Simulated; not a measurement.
# Rh_Zn in ZnO (P6_3mc), charge −1

Aim: the structure, spin and electronic states of Rh_Zn in ZnO (P6_3mc) with charge −1. The model is a cell of 72 host atoms with 1 Zn taken out and 1 Rh put in.

Calculated with an electronic-structure code; plane-wave PAW DFT, r2SCAN; relaxation and single points of a defect supercell at fixed charge in a uniform background.

## (1) Set-up

The cell holds 72 atoms: 35 Zn, 36 O and 1 Rh. Cell: a = 9.705 Å, b = 9.705 Å, c = 10.424 Å, α = 90.0°, β = 90.0°, γ = 120.0°. It derives from ZnO (space group P6_3mc). Nearest the centre at fractional (0.444, 0.556, 0.500): Rh38 at 0.00 Å, O11 at 1.97 Å, O43 at 1.97 Å, O35 at 1.97 Å, O40 at 1.98 Å, Zn13 at 3.21 Å, Zn9 at 3.21 Å, Zn41 at 3.21 Å. The cell carries charge −1.

Screening for the image-charge correction: ε∞ = (5.30, 5.30, 5.34), ε0 = (10.11, 10.11, 10.97), computed on the host (DFPT, PBEsol, on the r2SCAN cell), and a cell off the functional's own equilibrium shifts the ionic part.

The cell's shortest repeat is 9.7 Å.

## (2) Relaxation, r2SCAN

Each atom starts 0.05 Å or so off its site in a random direction: a symmetric start keeps its symmetry, and would miss off-centre moves and Jahn–Teller distortions. Forces are taken at one point at (¼, ¼, ¼). The cell holds 1 electron more than the neutral one, with a uniform background that keeps it neutral on the whole.

Contents of qm1.relax/input.yaml:

```yaml
crystal:
  lattice:
    - [9.70468608, 0.0, 0.0]
    - [-4.85234304, 8.40450468, 0.0]
    - [0.0, 0.0, 10.4244165]
  atoms:
    - { symbol: Zn, position: [0.22222222, 0.11111111, 0.25020876] }
    - { symbol: Zn, position: [0.11111111, 0.22222222, 0.00020876] }
    - { symbol: O, position: [0.22222222, 0.11111111, 0.43994624] }
    - { symbol: O, position: [0.11111111, 0.22222222, 0.18994624] }
    - { symbol: Zn, position: [0.22222222, 0.11111111, 0.75020876] }
    - { symbol: Zn, position: [0.11111111, 0.22222222, 0.50020876] }
    - { symbol: O, position: [0.22222222, 0.11111111, 0.93994624] }
    - { symbol: O, position: [0.11111111, 0.22222222, 0.68994624] }
    - { symbol: Zn, position: [0.22222222, 0.44444444, 0.25020876] }
    - { symbol: Zn, position: [0.11111111, 0.55555556, 0.00020876] }
    - { symbol: O, position: [0.22222222, 0.44444444, 0.43994624] }
    - { symbol: O, position: [0.11111111, 0.55555556, 0.18994624] }
    - { symbol: Zn, position: [0.22222222, 0.44444444, 0.75020876] }
    - { symbol: Zn, position: [0.11111111, 0.55555556, 0.50020876] }
    - { symbol: O, position: [0.22222222, 0.44444444, 0.93994624] }
    - { symbol: O, position: [0.11111111, 0.55555556, 0.68994624] }
    - { symbol: Zn, position: [0.22222222, 0.77777778, 0.25020876] }
    - { symbol: Zn, position: [0.11111111, 0.88888889, 0.00020876] }
    - { symbol: O, position: [0.22222222, 0.77777778, 0.43994624] }
    - { symbol: O, position: [0.11111111, 0.88888889, 0.18994624] }
    - { symbol: Zn, position: [0.22222222, 0.77777778, 0.75020876] }
    - { symbol: Zn, position: [0.11111111, 0.88888889, 0.50020876] }
    - { symbol: O, position: [0.22222222, 0.77777778, 0.93994624] }
    - { symbol: O, position: [0.11111111, 0.88888889, 0.68994624] }
    - { symbol: Zn, position: [0.55555556, 0.11111111, 0.25020876] }
    - { symbol: Zn, position: [0.44444444, 0.22222222, 0.00020876] }
    - { symbol: O, position: [0.55555556, 0.11111111, 0.43994624] }
    - { symbol: O, position: [0.44444444, 0.22222222, 0.18994624] }
    - { symbol: Zn, position: [0.55555556, 0.11111111, 0.75020876] }
    - { symbol: Zn, position: [0.44444444, 0.22222222, 0.50020876] }
    - { symbol: O, position: [0.55555556, 0.11111111, 0.93994624] }
    - { symbol: O, position: [0.44444444, 0.22222222, 0.68994624] }
    - { symbol: Zn, position: [0.55555556, 0.44444444, 0.25020876] }
    - { symbol: Zn, position: [0.44444444, 0.55555556, 0.00020876] }
    - { symbol: O, position: [0.55555556, 0.44444444, 0.43994624] }
    - { symbol: O, position: [0.44444444, 0.55555556, 0.18994624] }
    - { symbol: Zn, position: [0.55555556, 0.44444444, 0.75020876] }
    - { symbol: Rh, position: [0.44444444, 0.55555556, 0.50020876] }
    - { symbol: O, position: [0.55555556, 0.44444444, 0.93994624] }
    - { symbol: O, position: [0.44444444, 0.55555556, 0.68994624] }
    - { symbol: Zn, position: [0.55555556, 0.77777778, 0.25020876] }
    - { symbol: Zn, position: [0.44444444, 0.88888889, 0.00020876] }
    - { symbol: O, position: [0.55555556, 0.77777778, 0.43994624] }
    - { symbol: O, position: [0.44444444, 0.88888889, 0.18994624] }
    - { symbol: Zn, position: [0.55555556, 0.77777778, 0.75020876] }
    - { symbol: Zn, position: [0.44444444, 0.88888889, 0.50020876] }
    - { symbol: O, position: [0.55555556, 0.77777778, 0.93994624] }
    - { symbol: O, position: [0.44444444, 0.88888889, 0.68994624] }
    - { symbol: Zn, position: [0.88888889, 0.11111111, 0.25020876] }
    - { symbol: Zn, position: [0.77777778, 0.22222222, 0.00020876] }
    - { symbol: O, position: [0.88888889, 0.11111111, 0.43994624] }
    - { symbol: O, position: [0.77777778, 0.22222222, 0.18994624] }
    - { symbol: Zn, position: [0.88888889, 0.11111111, 0.75020876] }
    - { symbol: Zn, position: [0.77777778, 0.22222222, 0.50020876] }
    - { symbol: O, position: [0.88888889, 0.11111111, 0.93994624] }
    - { symbol: O, position: [0.77777778, 0.22222222, 0.68994624] }
    - { symbol: Zn, position: [0.88888889, 0.44444444, 0.25020876] }
    - { symbol: Zn, position: [0.77777778, 0.55555556, 0.00020876] }
    - { symbol: O, position: [0.88888889, 0.44444444, 0.43994624] }
    - { symbol: O, position: [0.77777778, 0.55555556, 0.18994624] }
    - { symbol: Zn, position: [0.88888889, 0.44444444, 0.75020876] }
    - { symbol: Zn, position: [0.77777778, 0.55555556, 0.50020876] }
    - { symbol: O, position: [0.88888889, 0.44444444, 0.93994624] }
    - { symbol: O, position: [0.77777778, 0.55555556, 0.68994624] }
    - { symbol: Zn, position: [0.88888889, 0.77777778, 0.25020876] }
    - { symbol: Zn, position: [0.77777778, 0.88888889, 0.00020876] }
    - { symbol: O, position: [0.88888889, 0.77777778, 0.43994624] }
    - { symbol: O, position: [0.77777778, 0.88888889, 0.18994624] }
    - { symbol: Zn, position: [0.88888889, 0.77777778, 0.75020876] }
    - { symbol: Zn, position: [0.77777778, 0.88888889, 0.50020876] }
    - { symbol: O, position: [0.88888889, 0.77777778, 0.93994624] }
    - { symbol: O, position: [0.77777778, 0.88888889, 0.68994624] }
  host:
    repeats: [3, 3, 2]
    atoms:
      - { symbol: Zn, position: [0.66666667, 0.33333333, 0.50041751] }
      - { symbol: Zn, position: [0.33333333, 0.66666667, 0.00041751] }
      - { symbol: O, position: [0.66666667, 0.33333333, 0.87989249] }
      - { symbol: O, position: [0.33333333, 0.66666667, 0.37989249] }
total_charge: -1
basis:
  ecutwfc: 500
  xc_grid: 2
hamiltonian:
  xc: r2scan
  pseudopotentials: { kind: paw, paw: { folder: soft_1 } }
kpoints:
  mp_grid: { grid: [1, 1, 1], shift: [0.25, 0.25, 0.25] }
scf:
  occupations: { method: fixed }
  max_iter: 100
output:
  forces: true
  charged_corrections:
    epsilon: [5.3, 5.3, 5.34]
    static_epsilon: [10.11, 10.11, 10.97]
    defect_position: [0.444444, 0.555556, 0.500209]
relax:
  f_tol: 0.02
  max_steps: 80
  random_displacement: { amplitude: 0.05, seed: 9503 }
checkpoint:
  write: "../qm1.relax.run"
  compress: false
  write_wavefunctions: true
  write_every: 100000
```

Launch:

```
$ dft run input.yaml --threads 32 --pin off --max-ram 56524MiB --backend cuda --events-out ev --progress --plain --runs-dir out --max-vram 78GiB
```

Numbers of over 12 decimals in the logs are rounded to 6 here.

Output:

```text
[... repeated set-up lines and file paths are left out, and long positions are rounded to six places ...]
Engine: dft, aarch64-unknown-linux-gnu
Pseudopotentials: kind: paw
Pseudopotential: Zn, paw, valence charge 12, recommended cutoff 500 eV (meta_gga), soft_1/Zn.paw
Pseudopotential: O, paw, valence charge 6, recommended cutoff 500 eV (meta_gga), soft_1/O.paw
Pseudopotential: Rh, paw, valence charge 17, recommended cutoff 500 eV (meta_gga), soft_1/Rh.paw
Functional definition: r2SCAN
  parameter k0 = 0.174
  parameter k1 = 0.065
  parameter a1 = 4.9479
  exchange = r2scan_x(k0 = k0, k1 = k1, a1 = a1)
  correlation = r2scan_c
[...]
Crystal: 72 atoms, lattice volume = 850.248 Å³
Basis set: ecut = 500 eV, 21561 PW (Γ), exchange–correlation on 144×144×160 points (8 copies of the dense FFT grid, shifted against one another)
Bands: 399, of which v1, the nominal top of the filled ones, is band 327 counted from 1 (326 counted from 0)
Symmetry: 1 space group operations
k-points: 1
Non-local potential: Zn, projectors of the file, l = 0: 2, l = 1: 2, l = 2: 3, l = 3: 1
Non-local potential: O, projectors of the file, l = 0: 2, l = 1: 2, l = 2: 1
Non-local potential: Rh, projectors of the file, l = 0: 3, l = 1: 2, l = 2: 2, l = 3: 1
PAW form: soft (Blöchl's): semilocal exchange-correlation on the pseudo side does not see the compensation charge
PAW frozen core: Zn, regenerated for the run's functional (the file was generated under x = pbe(κ = 0.804, μ = 0.219515), c = pbe(β = 0.066725))
PAW frozen core: O, regenerated for the run's functional (the file was generated under x = pbe(κ = 0.804, μ = 0.219515), c = pbe(β = 0.066725))
PAW frozen core: Rh, regenerated for the run's functional (the file was generated under x = pbe(κ = 0.804, μ = 0.219515), c = pbe(β = 0.066725))
PAW one-centre angular grid: Zn, 590 points (default); XC on 160 Gauss nodes
PAW one-centre angular grid: O, 302 points (default); XC on 160 Gauss nodes
PAW one-centre angular grid: Rh, 590 points (default); XC on 160 Gauss nodes
Initial density: superposition of atomic densities (chi_scale 0.1, normalization cell, long waves kept (reshape's long-wave potential 0.24 eV rms))
Initial wavefunctions: pseudopotential atomic-orbital guess
[...]
Functional: x = r2scan, c = r2scan; τ floored in thin density (d = 2e-4 eV/Å³)
SCF iter   1: F=—  HF=-143308.549415 eV  |F-HF|=—  |Δ(HF+E_count)|=         —  Δρ=1.25e-1  dr2=1.14e2  dr2_τ=2.94e0  ethr=3.10e-3  ⟨swp⟩=5.0  Hψ=1460  notcnv=0  defer=67
preconditioner: auto → Resta (q_TF=auto, 2.612 Å⁻¹)  ε∞=5.9  [insulator: Δε(μ)=0.102 eV  Ē_g=14.664 eV  n_scr=242 (ndim 8)  ℏωp=32.4 eV  f_vac=0.000  ε∞_Penn≈5.9]
SCF iter   2: F=—  HF=-143297.408017 eV  |F-HF|=—  |Δ(HF+E_count)|=    1.11e1  Δρ=5.93e-2  dr2=4.66e1  dr2_τ=5.11e0  ethr=3.10e-3  ⟨swp⟩=4.0  Hψ=773  notcnv=0  defer=70
[...]
SCF iter  32: F=-143290.874827 eV  HF=-143290.874829 eV  |F-HF|=2.00e-6  |Δ(HF+E_count)|=   1.11e-7  Δρ=3.71e-5  dr2=4.32e-6  dr2_τ=4.77e-7  ethr=1.53e-9  ⟨swp⟩=2.0  Hψ=1064  notcnv=0
SCF 1 converged in 32 iterations: F = -143290.874827 eV  dr2 = 4.32e-6
  greatest PAW one-centre occupation: 1.002 electrons in one spin orbital (limit 2), on the Rh atom at site 37 (counted from 0), in its partial waves of l = 1
relax step   1: F+E_penalty+E_count = -143290.87482656 eV  Δ(F+E_penalty+E_count) = +0.000e0 eV  max|allowed force component| = 2.354e0 eV/Å  Δτ_max = 0.0000 Å  (32 SCF iters, dr2 threshold 1.00e-5 eV, accepted)
[... the SCF cycles and remarks between the steps are left out from here to the last step ...]
relax step   2: F+E_penalty+E_count = -143292.01048064 eV  Δ(F+E_penalty+E_count) = -1.136e0 eV  max|allowed force component| = 1.379e0 eV/Å  Δτ_max = 0.0965 Å  (24 SCF iters, dr2 threshold 1.00e-4 eV, accepted)
[...]
SCF 3 converged in 28 iterations: F = -143292.884475 eV  dr2 = 2.29e-5
relax step   3: F+E_penalty+E_count = -143292.88447523 eV  Δ(F+E_penalty+E_count) = -8.740e-1 eV  max|allowed force component| = 4.752e-1 eV/Å  Δτ_max = 0.1948 Å  (28 SCF iters, dr2 threshold 1.00e-4 eV, accepted)
[...]
SCF 4 converged in 25 iterations: F = -143293.109938 eV  dr2 = 1.21e-5
[...]
SCF 6 converged in 7 iterations: F = -143293.609228 eV  dr2 = 3.53e-5
[...]
SCF 8 converged in 7 iterations: F = -143293.716774 eV  dr2 = 1.74e-5
[...]
SCF 10 converged in 7 iterations: F = -143293.731335 eV  dr2 = 1.39e-6
[...]
SCF 12 converged in 10 iterations: F = -143293.734354 eV  dr2 = 6.47e-8
[...]
SCF 14 converged in 9 iterations: F = -143293.736402 eV  dr2 = 1.92e-8
[...]
SCF 16 converged in 7 iterations: F = -143293.746412 eV  dr2 = 4.64e-6
[...]
SCF 18 converged in 7 iterations: F = -143293.780211 eV  dr2 = 1.30e-5
[...]
SCF 20 converged in 11 iterations: F = -143293.779850 eV  dr2 = 2.83e-8
[...]
SCF 22 converged in 8 iterations: F = -143293.801210 eV  dr2 = 4.31e-8
[...]
SCF 24 converged in 2 iterations: F = -143293.801348 eV  dr2 = 1.44e-8
[...]
- { symbol: O, position: [0.106458, 0.552347, 0.692065] }
    - { symbol: Zn, position: [0.227999, 0.772458, 0.250960] }
    - { symbol: Zn, position: [0.113940, 0.886469, 0.003772] }
    - { symbol: O, position: [0.234449, 0.766102, 0.442581] }
    - { symbol: O, position: [0.115372, 0.885083, 0.193816] }
    - { symbol: Zn, position: [0.226742, 0.773583, 0.751945] }
    - { symbol: Zn, position: [0.120609, 0.879831, 0.501946] }
    - { symbol: O, position: [0.224423, 0.775895, 0.941619] }
    - { symbol: O, position: [0.115258, 0.885168, 0.691345] }
    - { symbol: Zn, position: [0.556834, 0.111420, 0.253149] }
    - { symbol: Zn, position: [0.445787, 0.223392, 0.004535] }
    - { symbol: O, position: [0.554385, 0.125480, 0.442526] }
    - { symbol: O, position: [0.445977, 0.223768, 0.194301] }
    - { symbol: Zn, position: [0.557173, 0.115008, 0.752946] }
    - { symbol: Zn, position: [0.443564, 0.240681, 0.498747] }
    - { symbol: O, position: [0.556735, 0.112611, 0.942274] }
    - { symbol: O, position: [0.445011, 0.222479, 0.688145] }
    - { symbol: Zn, position: [0.550581, 0.449900, 0.247922] }
    - { symbol: Zn, position: [0.444444, 0.555909, -0.023512] }
    - { symbol: O, position: [0.535722, 0.464758, 0.438593] }
    - { symbol: O, position: [0.446463, 0.553897, 0.165303] }
    - { symbol: Zn, position: [0.555957, 0.444488, 0.748468] }
    - { symbol: Rh, position: [0.405432, 0.595502, 0.450100] }
    - { symbol: O, position: [0.560291, 0.440177, 0.939600] }
    - { symbol: O, position: [0.444886, 0.555543, 0.718905] }
    - { symbol: Zn, position: [0.552600, 0.768070, 0.248316] }
    - { symbol: Zn, position: [0.447811, 0.889406, 0.000957] }
    - { symbol: O, position: [0.591468, 0.822693, 0.437117] }
    - { symbol: O, position: [0.448444, 0.891305, 0.190414] }
    - { symbol: Zn, position: [0.559197, 0.778955, 0.743821] }
    - { symbol: Zn, position: [0.458353, 0.904706, 0.504087] }
    - { symbol: O, position: [0.561591, 0.785784, 0.937070] }
    - { symbol: O, position: [0.448021, 0.894020, 0.692260] }
    - { symbol: Zn, position: [0.890944, 0.109447, 0.253187] }
    - { symbol: Zn, position: [0.778499, 0.221814, 0.003628] }
    - { symbol: O, position: [0.887897, 0.112646, 0.442029] }
    - { symbol: O, position: [0.779103, 0.221312, 0.193224] }
    - { symbol: Zn, position: [0.889150, 0.111183, 0.755180] }
    - { symbol: Zn, position: [0.777514, 0.223022, 0.500850] }
    - { symbol: O, position: [0.889424, 0.110897, 0.943773] }
    - { symbol: O, position: [0.778802, 0.221549, 0.691601] }
    - { symbol: Zn, position: [0.888984, 0.443586, 0.253096] }
    - { symbol: Zn, position: [0.777108, 0.554592, 0.004487] }
    - { symbol: O, position: [0.875195, 0.446163, 0.442494] }
    - { symbol: O, position: [0.776689, 0.554506, 0.194253] }
    - { symbol: Zn, position: [0.885518, 0.443195, 0.752852] }
    - { symbol: Zn, position: [0.759844, 0.556814, 0.498733] }
    - { symbol: O, position: [0.887787, 0.443550, 0.942189] }
    - { symbol: O, position: [0.777965, 0.555286, 0.688134] }
    - { symbol: Zn, position: [0.891593, 0.777902, 0.251509] }
    - { symbol: Zn, position: [0.778758, 0.887365, 0.001590] }
    - { symbol: O, position: [0.898886, 0.778287, 0.441647] }
    - { symbol: O, position: [0.780524, 0.887402, 0.190506] }
    - { symbol: Zn, position: [0.892869, 0.775105, 0.753173] }
    - { symbol: Zn, position: [0.796499, 0.894563, 0.506570] }
    - { symbol: O, position: [0.892266, 0.776598, 0.942820] }
    - { symbol: O, position: [0.785840, 0.890098, 0.694788] }
```

It took 28 s on 1 × NVIDIA GB200 with 32 threads of Arm Neoverse V2, shared host; peak memory 1.7 GiB.

[end of part 1 of 2]

[Logs are printed without paths, hosts, clocks, repeated set-up lines and the standing remarks that a program may print on its own settings, such as how far it seeks lower states.]

[Hosts, paths, dates, database ids (printed as entryN), source tags and the programs' standing remarks are cut or masked in the printed files.]

[A defect's name tells the site on which it was built; relaxed atoms can leave that site.]

[For some hosts the program warned that the k-mesh of the response run may be too coarse for force constants and the static dielectric constant; such warnings are not shown here.]
